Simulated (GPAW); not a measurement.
## Near-edge structure at the Ag L₃ edge of Ag2O (Pn-3m)

What does one-electron theory with a core hole give for the Ag L₃ edge of Ag2O (Pn-3m)?

Program: GPAW 26.7.0. Level of theory: X-ray absorption from dipole matrix elements to empty bands, plane-wave PAW RPBE. Results are calculated unless marked as measured.

Most raw output is cut from this account.

The database entry behind the starting cell is an old determination (1922), so it need not match the best structure at ambient conditions.

## (1) Set-up

It takes space group Pn-3m (No. 224, cubic). The conventional cell has a = 4.718 Å, b = 4.718 Å, c = 4.718 Å, α = 90.00°, β = 90.00°, γ = 90.00°. Nearest to Ag lie 2 O at 2.04 Å. Nearest to O lie 4 Ag at 2.04 Å. Farther neighbours and most contacts between anions are not listed.

Structure file:

```
Ag O
1.0
     4.71800    0.00000    0.00000
     0.00000    4.71800    0.00000
     0.00000    0.00000    4.71800
Ag O
4 2
Direct
  0.75000 0.25000 0.75000
  0.75000 0.75000 0.25000
  0.25000 0.75000 0.75000
  0.25000 0.25000 0.25000
  0.50000 0.50000 0.50000
  0.00000 0.00000 0.00000
```

## (2) The field without a hole

The ground state comes first: it tells whether the system has a gap, which decides how the excited electron is treated.

Contents of scf.py:

```python
import numpy as np
from ase import Atoms
from ase.parallel import parprint, paropen
from gpaw import GPAW, PW, FermiDirac, Mixer, MixerDif, setup_paths
from gpaw.test import gen
setup_paths.insert(0, '.')
gen('Ag', name='nch2p', xcname='RPBE', corehole=(2, 1, 0), write_xml=True)
from gpaw.mpi import world
world.barrier()

atoms = Atoms('Ag4O2',
    cell=[[4.718, 0, 0],
     [0, 4.718, 0],
     [0, 0, 4.718]],
    scaled_positions=[[0.75, 0.25, 0.75],
     [0.75, 0.75, 0.25],
     [0.25, 0.75, 0.75],
     [0.25, 0.25, 0.25],
     [0.5, 0.5, 0.5],
     [0, 0, 0]],
    pbc=True)
atoms.calc = calc = GPAW(legacy_gpaw=True, mode=PW(500), xc='RPBE', setups={0: 'nch2p'},
    kpts={'size': (5, 5, 5), 'gamma': True}, occupations=FermiDirac(0.05),
    charge=0, mixer=Mixer(0.1, 5, 50), maxiter=150,
    convergence={'density': 0.0001}, txt='scf.txt')
energy = atoms.get_potential_energy() + calc.get_reference_energy()
ef = calc.get_fermi_level()
out = dict(energy=energy, fermi=ef, forces=atoms.get_forces().tolist())
parprint(f'all-electron energy {energy:.4f} eV, Fermi level {ef:.4f} eV')
ev = np.array([[calc.get_eigenvalues(k, s) for k in range(len(calc.get_ibz_k_points()))] for s in range(calc.get_number_of_spins())])
out['homo'], out['lumo'], out['counts'] = ev[ev < ef].max(), ev[ev > ef].min(), sorted(set((ev < ef).sum((0, 2)).tolist()))
out['filled'] = (ev[:, 0] < ef).sum(1).tolist()
import json
with paropen('out.json', 'w') as f:
    json.dump(out, f)
```

Command:

```console
> OMP_NUM_THREADS=1 mpirun -n 4 gpaw python scf.py
```

Wall time 15 s (4 MPI ranks of Arm Neoverse V2, shared host); peak memory 0.22 GiB.

The mesh shows no gap, so the system is treated as a metal and the core electron is put at the Fermi level (neutral cell).

## (3) Spectrum without a core hole, Ag atom 1

This cheap baseline ignores the attraction of the hole: it shows the absorber's empty states as they are in the ground state. The data set with a hole of occupation 0 only carries the core orbital.

The absorber has 2 O at 2.04 Å (linear, site symmetry -3m).

Contents of xas.py:

```python
import numpy as np
from ase import Atoms
from ase.parallel import parprint, paropen
from gpaw import GPAW, PW, FermiDirac, Mixer, MixerDif, setup_paths
from gpaw.test import gen
setup_paths.insert(0, '.')
gen('Ag', name='nch2p', xcname='RPBE', corehole=(2, 1, 0), write_xml=True)
from gpaw.mpi import world
world.barrier()

atoms = Atoms('Ag4O2',
    cell=[[4.718, 0, 0],
     [0, 4.718, 0],
     [0, 0, 4.718]],
    scaled_positions=[[0.75, 0.25, 0.75],
     [0.75, 0.75, 0.25],
     [0.25, 0.75, 0.75],
     [0.25, 0.25, 0.25],
     [0.5, 0.5, 0.5],
     [0, 0, 0]],
    pbc=True)
atoms.calc = calc = GPAW(legacy_gpaw=True, mode=PW(500), xc='RPBE', setups={0: 'nch2p'},
    kpts={'size': (7, 7, 7), 'gamma': True}, occupations=FermiDirac(0.1),
    charge=0, mixer=Mixer(0.1, 5, 50), maxiter=150,
    convergence={'density': 0.0001}, txt='scf.txt')
energy = atoms.get_potential_energy() + calc.get_reference_energy()
ef = calc.get_fermi_level()
out = dict(energy=energy, fermi=ef, forces=atoms.get_forces().tolist())
parprint(f'all-electron energy {energy:.4f} eV, Fermi level {ef:.4f} eV')
ev = np.array([[calc.get_eigenvalues(k, s) for k in range(len(calc.get_ibz_k_points()))] for s in range(calc.get_number_of_spins())])
out['homo'], out['lumo'], out['counts'] = ev[ev < ef].max(), ev[ev > ef].min(), sorted(set((ev < ef).sum((0, 2)).tolist()))
out['filled'] = (ev[:, 0] < ef).sum(1).tolist()

from ase.units import Ha
from gpaw.xas import dipole_matrix_elements
nb = int(calc.get_number_of_electrons() / 2) + 66
top, nb = nb, nb + 8 + nb // 12
nscf = calc.fixed_density(kpts={'size': (6, 6, 6), 'gamma': True}, nbands=nb,
    convergence={'bands': top, 'eigenstates': 1e-5}, maxiter=60, txt='nscf.txt')
cell = atoms.cell.array
ops = [cell.T @ U.T @ np.linalg.inv(cell.T) for U in nscf.wfs.kd.symmetry.op_scc]
E = np.arange(-25, 34, 0.1)
fwhm = np.interp(E, [4, 25], [2.4, 3.5])
Y, X, zero, highest = 0, 0, 1e9, 1e9
for spin in range(nscf.get_number_of_spins()):
    wfs = nscf.wfs
    A = dipole_matrix_elements(wfs.setups[0])
    eps = np.zeros((wfs.kd.nibzkpts, nb))
    d = np.zeros((3, A.shape[1], wfs.kd.nibzkpts, nb), complex)
    for kpt in wfs.kpt_u:
        if kpt.s == spin and 0 in kpt.P_ani:
            eps[kpt.k] = kpt.eps_n * Ha
            d[:, :, kpt.k] = (kpt.weight * wfs.nspins / 2) ** 0.5 * np.inner(A, kpt.P_ani[0])
    world.sum(eps)
    world.sum(d)
    T = np.einsum('amkn,bmkn->abkn', d, d.conj()).real
    T = sum(np.einsum('ai,ijkn,bj->abkn', R, T, R) for R in ops) / len(ops)
    empty = eps > ef
    zero, highest = min(zero, eps[empty].min()), min(highest, eps[:, top - 1].min())
    lines = [(eps, T, empty)] if spin == 0 else lines + [(eps, T, empty)]
for eps, T, empty in lines:
    f = np.einsum('aakn->akn', T).reshape(3, -1)
    x = eps.ravel() - zero
    w = np.interp(x, E, fwhm) / 2.35482
    g = np.exp(-0.5 * ((E[:, None] - x) / w) ** 2) / (w * (2 * np.pi) ** 0.5)
    Y = Y + (f * empty.ravel()) @ g.T
    X = X + (f * ~empty.ravel()) @ g.T
out.update(E=E.round(2).tolist(), xas=Y.tolist(), xes=X.tolist(), zero=zero, valid=highest - zero, nk=len(eps), nb=nb)
for i in range(0, len(E), 10):
    parprint(f'{E[i]:7.2f}', *(f'{v:10.3e}' for v in Y[:, i]))
import json
with paropen('out.json', 'w') as f:
    json.dump(out, f)
```

Command:

```console
> OMP_NUM_THREADS=1 mpirun -n 4 gpaw python xas.py
```

Wall time 58 s (4 MPI ranks); peak memory 0.35 GiB; 3.9 min of CPU time.

The Ag L₃ spectrum, Ag atom 1, no core hole (energy from the lowest empty level; intensity scaled to a mean of 1 over the first 20 eV):

| E (eV) | intensity |
| --- | --- |
| -2.0 | 0.02 |
| -1.4 | 0.06 |
| -0.8 | 0.17 |
| -0.2 | 0.37 |
| 0.4 | 0.68 |
| 1.0 | 1.03 |
| 1.6 | 1.32 |
| 2.2 | 1.47 |
| 2.8 | 1.45 |
| 3.4 | 1.33 |
| 4.0 | 1.19 |
| 4.6 | 1.09 |
| 5.2 | 1.02 |
| 5.8 | 0.95 |
| 6.4 | 0.88 |
| 7.0 | 0.83 |
| 7.6 | 0.78 |
| 8.2 | 0.72 |
| 8.8 | 0.68 |
| 9.4 | 0.67 |
| 10.0 | 0.69 |
| 10.6 | 0.75 |
| 11.2 | 0.84 |
| 11.8 | 0.93 |
| 12.4 | 0.98 |
| 13.0 | 0.97 |
| 13.6 | 0.93 |
| 14.2 | 0.87 |
| 14.8 | 0.81 |
| 15.4 | 0.78 |
| 16.0 | 0.80 |
| 16.6 | 0.88 |
| 17.2 | 1.01 |
| 17.8 | 1.17 |
| 18.4 | 1.35 |
| 19.0 | 1.51 |
| 19.6 | 1.65 |
| 20.2 | 1.73 |
| 20.8 | 1.74 |
| 21.4 | 1.70 |
| 22.0 | 1.63 |
| 22.6 | 1.55 |
| 23.2 | 1.48 |
| 23.8 | 1.40 |
| 24.4 | 1.32 |
| 25.0 | 1.24 |
| 25.6 | 1.18 |
| 26.2 | 1.13 |
| 26.8 | 1.09 |
| 27.4 | 1.07 |
| 28.0 | 1.05 |
| 28.6 | 1.03 |
| 29.2 | 1.00 |
| 29.8 | 0.98 |
| 30.4 | 0.96 |
| 31.0 | 0.97 |
| 31.6 | 1.01 |

Main maxima below 30 eV (height): 2.4 eV (1.48), 12.6 eV (0.98) and 20.6 eV (1.74). At an L edge the dipole rule selects empty d and s states; the absorber's d shell is nominally full, so the onset shows only d character mixed into the empty bands.

The same matrix elements for filled bands give the Ag L₃ emission of Ag atom 1 (ground-state approximation; energy from the lowest empty level, largest value 1):

| E (eV) | emission |
| --- | --- |
| -24.00 | 0.00 |
| -23.25 | 0.00 |
| -22.50 | 0.00 |
| -21.75 | 0.00 |
| -21.00 | 0.00 |
| -20.25 | 0.00 |
| -19.50 | 0.00 |
| -18.75 | 0.00 |
| -18.00 | 0.00 |
| -17.25 | 0.00 |
| -16.50 | 0.00 |
| -15.75 | 0.00 |
| -15.00 | 0.00 |
| -14.25 | 0.00 |
| -13.50 | 0.00 |
| -12.75 | 0.00 |
| -12.00 | 0.00 |
| -11.25 | 0.00 |
| -10.50 | 0.00 |
| -9.75 | 0.00 |
| -9.00 | 0.01 |
| -8.25 | 0.03 |
| -7.50 | 0.07 |
| -6.75 | 0.13 |
| -6.00 | 0.23 |
| -5.25 | 0.44 |
| -4.50 | 0.78 |
| -3.75 | 0.99 |
| -3.00 | 0.89 |
| -2.25 | 0.58 |
| -1.50 | 0.33 |
| -0.75 | 0.18 |
| 0.00 | 0.08 |
| 0.75 | 0.03 |
| 1.50 | 0.01 |
| 2.25 | 0.00 |
| 3.00 | 0.00 |

Emission maxima: -3.6 eV (1.00).

## (4) Reference energy of the supercell

The photon energy needs a difference of total energies, so the cell and mesh of the coming hole run are first run without a hole.

scf.py: that of step 2 with these lines changed.

```diff
@@ -10,15 +10,21 @@
 
-atoms = Atoms('Ag4O2',
-    cell=[[4.718, 0, 0],
-     [0, 4.718, 0],
-     [0, 0, 4.718]],
-    scaled_positions=[[0.75, 0.25, 0.75],
-     [0.75, 0.75, 0.25],
-     [0.25, 0.75, 0.75],
-     [0.25, 0.25, 0.25],
-     [0.5, 0.5, 0.5],
-     [0, 0, 0]],
+atoms = Atoms('Ag8O4',
+    cell=[[4.718, 0, 4.718],
+     [0, 4.718, 4.718],
+     [0, -4.718, 4.718]],
+    scaled_positions=[[0.75, 0.125, 0.875],
+     [0.75, 0.625, 0.375],
+     [0.75, 0.125, 0.375],
+     [0.75, 0.625, 0.875],
+     [0.25, 0.625, 0.875],
+     [0.25, 0.125, 0.375],
+     [0.25, 0.125, 0.875],
+     [0.25, 0.625, 0.375],
+     [0.5, 0.25, 0.75],
+     [0.5, 0.75, 0.25],
+     [0, 0, 0],
+     [0, 0.5, 0.5]],
     pbc=True)
 atoms.calc = calc = GPAW(legacy_gpaw=True, mode=PW(500), xc='RPBE', setups={0: 'nch2p'},
-    kpts={'size': (5, 5, 5), 'gamma': True}, occupations=FermiDirac(0.05),
+    kpts={'size': (5, 5, 5), 'gamma': True}, occupations=FermiDirac(0.1),
     charge=0, mixer=Mixer(0.1, 5, 50), maxiter=150,
```

Command:

```console
> OMP_NUM_THREADS=1 mpirun -n 4 gpaw python scf.py
```

Wall time 72 s (4 MPI ranks); peak memory 0.35 GiB; 4.8 min of CPU time.

Reference energy: -1165060.254 eV with the cores included.

## (5) Spectrum with XCH, Ag atom 1

The holes are 6.7 Å apart. In GPAW the data set carries the hole's charge, so charge=0 means a charged cell and charge=-1 a neutral one. The excited electron is kept in the cell, where it fills the lowest empty states and screens the hole. After the field has converged, empty bands are computed with the density fixed and the dipole matrix elements are summed.

xas.py: that of step 3 with these lines changed.

```diff
@@ -6,3 +6,3 @@
 setup_paths.insert(0, '.')
-gen('Ag', name='nch2p', xcname='RPBE', corehole=(2, 1, 0), write_xml=True)
+gen('Ag', name='fch2p', xcname='RPBE', corehole=(2, 1, 1), write_xml=True)
 from gpaw.mpi import world
@@ -10,16 +10,22 @@
 
-atoms = Atoms('Ag4O2',
-    cell=[[4.718, 0, 0],
-     [0, 4.718, 0],
-     [0, 0, 4.718]],
-    scaled_positions=[[0.75, 0.25, 0.75],
-     [0.75, 0.75, 0.25],
-     [0.25, 0.75, 0.75],
-     [0.25, 0.25, 0.25],
-     [0.5, 0.5, 0.5],
-     [0, 0, 0]],
+atoms = Atoms('Ag8O4',
+    cell=[[4.718, 0, 4.718],
+     [0, 4.718, 4.718],
+     [0, -4.718, 4.718]],
+    scaled_positions=[[0.75, 0.125, 0.875],
+     [0.75, 0.625, 0.375],
+     [0.75, 0.125, 0.375],
+     [0.75, 0.625, 0.875],
+     [0.25, 0.625, 0.875],
+     [0.25, 0.125, 0.375],
+     [0.25, 0.125, 0.875],
+     [0.25, 0.625, 0.375],
+     [0.5, 0.25, 0.75],
+     [0.5, 0.75, 0.25],
+     [0, 0, 0],
+     [0, 0.5, 0.5]],
     pbc=True)
-atoms.calc = calc = GPAW(legacy_gpaw=True, mode=PW(500), xc='RPBE', setups={0: 'nch2p'},
-    kpts={'size': (7, 7, 7), 'gamma': True}, occupations=FermiDirac(0.1),
-    charge=0, mixer=Mixer(0.1, 5, 50), maxiter=150,
+atoms.calc = calc = GPAW(legacy_gpaw=True, mode=PW(500), xc='RPBE', setups={0: 'fch2p'},
+    kpts={'size': (5, 5, 5), 'gamma': True}, occupations=FermiDirac(0.1),
+    charge=-1, mixer=Mixer(0.1, 5, 50), maxiter=150,
     convergence={'density': 0.0001}, txt='scf.txt')
@@ -35,3 +41,3 @@
 from gpaw.xas import dipole_matrix_elements
-nb = int(calc.get_number_of_electrons() / 2) + 66
+nb = int(calc.get_number_of_electrons() / 2) + 128
 top, nb = nb, nb + 8 + nb // 12
@@ -41,3 +47,3 @@
 ops = [cell.T @ U.T @ np.linalg.inv(cell.T) for U in nscf.wfs.kd.symmetry.op_scc]
-E = np.arange(-25, 34, 0.1)
+E = np.arange(-6, 34, 0.1)
 fwhm = np.interp(E, [4, 25], [2.4, 3.5])
```

Command:

```console
> OMP_NUM_THREADS=1 mpirun -n 4 gpaw python xas.py
```

It took 5.2 min on 4 MPI ranks; peak memory 0.66 GiB; 21 min of CPU time.

The Ag L₃ spectrum, Ag atom 1, excited-electron core hole (neutral cell) (energy from the lowest empty level; intensity scaled to a mean of 1 over the first 20 eV):

| E (eV) | intensity |
| --- | --- |
| -2.0 | 0.05 |
| -1.0 | 0.26 |
| 0.0 | 0.60 |
| 1.0 | 0.73 |
| 2.0 | 0.70 |
| 3.0 | 0.73 |
| 4.0 | 0.76 |
| 5.0 | 0.72 |
| 6.0 | 0.68 |
| 7.0 | 0.65 |
| 8.0 | 0.63 |
| 9.0 | 0.71 |
| 10.0 | 0.90 |
| 11.0 | 1.07 |
| 12.0 | 1.09 |
| 13.0 | 0.99 |
| 14.0 | 0.92 |
| 15.0 | 0.98 |
| 16.0 | 1.21 |
| 17.0 | 1.55 |
| 18.0 | 1.82 |
| 19.0 | 1.94 |
| 20.0 | 1.88 |
| 21.0 | 1.72 |
| 22.0 | 1.55 |
| 23.0 | 1.40 |
| 24.0 | 1.28 |
| 25.0 | 1.18 |
| 26.0 | 1.13 |
| 27.0 | 1.13 |
| 28.0 | 1.13 |
| 29.0 | 1.12 |
| 30.0 | 1.14 |
| 31.0 | 1.26 |
| 32.0 | 1.47 |

Main maxima below 30 eV (height): 4.0 eV (0.76), 11.6 eV (1.10) and 19.2 eV (1.94). 

## (6) Reference energy of the cell

The cell changes for the next run, so it gets a reference energy of its own.

scf.py: that of step 4 with these lines changed.

```diff
@@ -10,18 +10,12 @@
 
-atoms = Atoms('Ag8O4',
-    cell=[[4.718, 0, 4.718],
-     [0, 4.718, 4.718],
-     [0, -4.718, 4.718]],
-    scaled_positions=[[0.75, 0.125, 0.875],
-     [0.75, 0.625, 0.375],
-     [0.75, 0.125, 0.375],
-     [0.75, 0.625, 0.875],
-     [0.25, 0.625, 0.875],
-     [0.25, 0.125, 0.375],
-     [0.25, 0.125, 0.875],
-     [0.25, 0.625, 0.375],
-     [0.5, 0.25, 0.75],
-     [0.5, 0.75, 0.25],
-     [0, 0, 0],
-     [0, 0.5, 0.5]],
+atoms = Atoms('Ag4O2',
+    cell=[[4.718, 0, 0],
+     [0, 4.718, 0],
+     [0, 0, 4.718]],
+    scaled_positions=[[0.75, 0.25, 0.75],
+     [0.75, 0.75, 0.25],
+     [0.25, 0.75, 0.75],
+     [0.25, 0.25, 0.25],
+     [0.5, 0.5, 0.5],
+     [0, 0, 0]],
     pbc=True)
```

Command:

```console
> OMP_NUM_THREADS=1 mpirun -n 4 gpaw python scf.py
```

The job ended after 14 s (4 MPI ranks; peak memory 0.22 GiB).

Reference energy: -582530.125 eV with the cores included.

## (7) Spectrum with XCH, Ag atom 1

A smaller cell brings the holes closer; here they are 4.7 Å apart.

Changed against the first core-hole run: supercell atoms from 12 to 6.

xas.py: that of step 5 with these lines changed.

```diff
@@ -10,18 +10,12 @@
 
-atoms = Atoms('Ag8O4',
-    cell=[[4.718, 0, 4.718],
-     [0, 4.718, 4.718],
-     [0, -4.718, 4.718]],
-    scaled_positions=[[0.75, 0.125, 0.875],
-     [0.75, 0.625, 0.375],
-     [0.75, 0.125, 0.375],
-     [0.75, 0.625, 0.875],
-     [0.25, 0.625, 0.875],
-     [0.25, 0.125, 0.375],
-     [0.25, 0.125, 0.875],
-     [0.25, 0.625, 0.375],
-     [0.5, 0.25, 0.75],
-     [0.5, 0.75, 0.25],
-     [0, 0, 0],
-     [0, 0.5, 0.5]],
+atoms = Atoms('Ag4O2',
+    cell=[[4.718, 0, 0],
+     [0, 4.718, 0],
+     [0, 0, 4.718]],
+    scaled_positions=[[0.75, 0.25, 0.75],
+     [0.75, 0.75, 0.25],
+     [0.25, 0.75, 0.75],
+     [0.25, 0.25, 0.25],
+     [0.5, 0.5, 0.5],
+     [0, 0, 0]],
     pbc=True)
@@ -41,3 +35,3 @@
 from gpaw.xas import dipole_matrix_elements
-nb = int(calc.get_number_of_electrons() / 2) + 128
+nb = int(calc.get_number_of_electrons() / 2) + 66
 top, nb = nb, nb + 8 + nb // 12
```

Command:

```console
> OMP_NUM_THREADS=1 mpirun -n 4 gpaw python xas.py
```

Wall time 48 s (4 MPI ranks); peak memory 0.31 GiB; 3.2 min of CPU time.

| E (eV) | first run | this run |
| --- | --- | --- |
| -2.0 | 0.05 | 0.04 |
| -1.0 | 0.26 | 0.22 |
| 0.0 | 0.60 | 0.54 |
| 1.0 | 0.73 | 0.73 |
| 2.0 | 0.70 | 0.73 |
| 3.0 | 0.73 | 0.73 |
| 4.0 | 0.76 | 0.76 |
| 5.0 | 0.72 | 0.74 |
| 6.0 | 0.68 | 0.68 |
| 7.0 | 0.65 | 0.63 |
| 8.0 | 0.63 | 0.63 |
| 9.0 | 0.71 | 0.73 |
| 10.0 | 0.90 | 0.94 |
| 11.0 | 1.07 | 1.07 |
| 12.0 | 1.09 | 1.03 |
| 13.0 | 0.99 | 0.92 |
| 14.0 | 0.92 | 0.89 |
| 15.0 | 0.98 | 1.02 |
| 16.0 | 1.21 | 1.29 |
| 17.0 | 1.55 | 1.60 |
| 18.0 | 1.82 | 1.82 |
| 19.0 | 1.94 | 1.89 |
| 20.0 | 1.88 | 1.80 |
| 21.0 | 1.72 | 1.67 |
| 22.0 | 1.55 | 1.53 |
| 23.0 | 1.40 | 1.39 |
| 24.0 | 1.28 | 1.26 |
| 25.0 | 1.18 | 1.18 |
| 26.0 | 1.13 | 1.15 |
| 27.0 | 1.13 | 1.14 |
| 28.0 | 1.13 | 1.11 |
| 29.0 | 1.12 | 1.10 |
| 30.0 | 1.14 | 1.17 |
| 31.0 | 1.26 | 1.33 |
| 32.0 | 1.47 | 1.51 |

The scaled spectrum changes by 3 % r.m.s. The highest intensity below 24 eV goes from 19.2 eV (1.94) to 18.8 eV (1.89).

The photon energy of the zero moves by +0.14 eV.

(Continued in part 2 of 2.)

[Logs are printed without paths, hosts, clocks, repeated set-up lines and the standing remarks that a program may print on its own settings, such as how far it seeks lower states.]

[Hosts, paths, dates, database ids (printed as entryN), source tags and the programs' standing remarks are cut or masked in the printed files.]

[Lists of maxima count a maximum above −3 eV only where it reaches 4 % of the highest in the window and stands out from its surroundings by 2 % of it (1.5 % where it reaches 55 %); shoulders and weaker maxima are passed over, and of the rest the first, up to two pre-edge ones and the few strongest are named.]
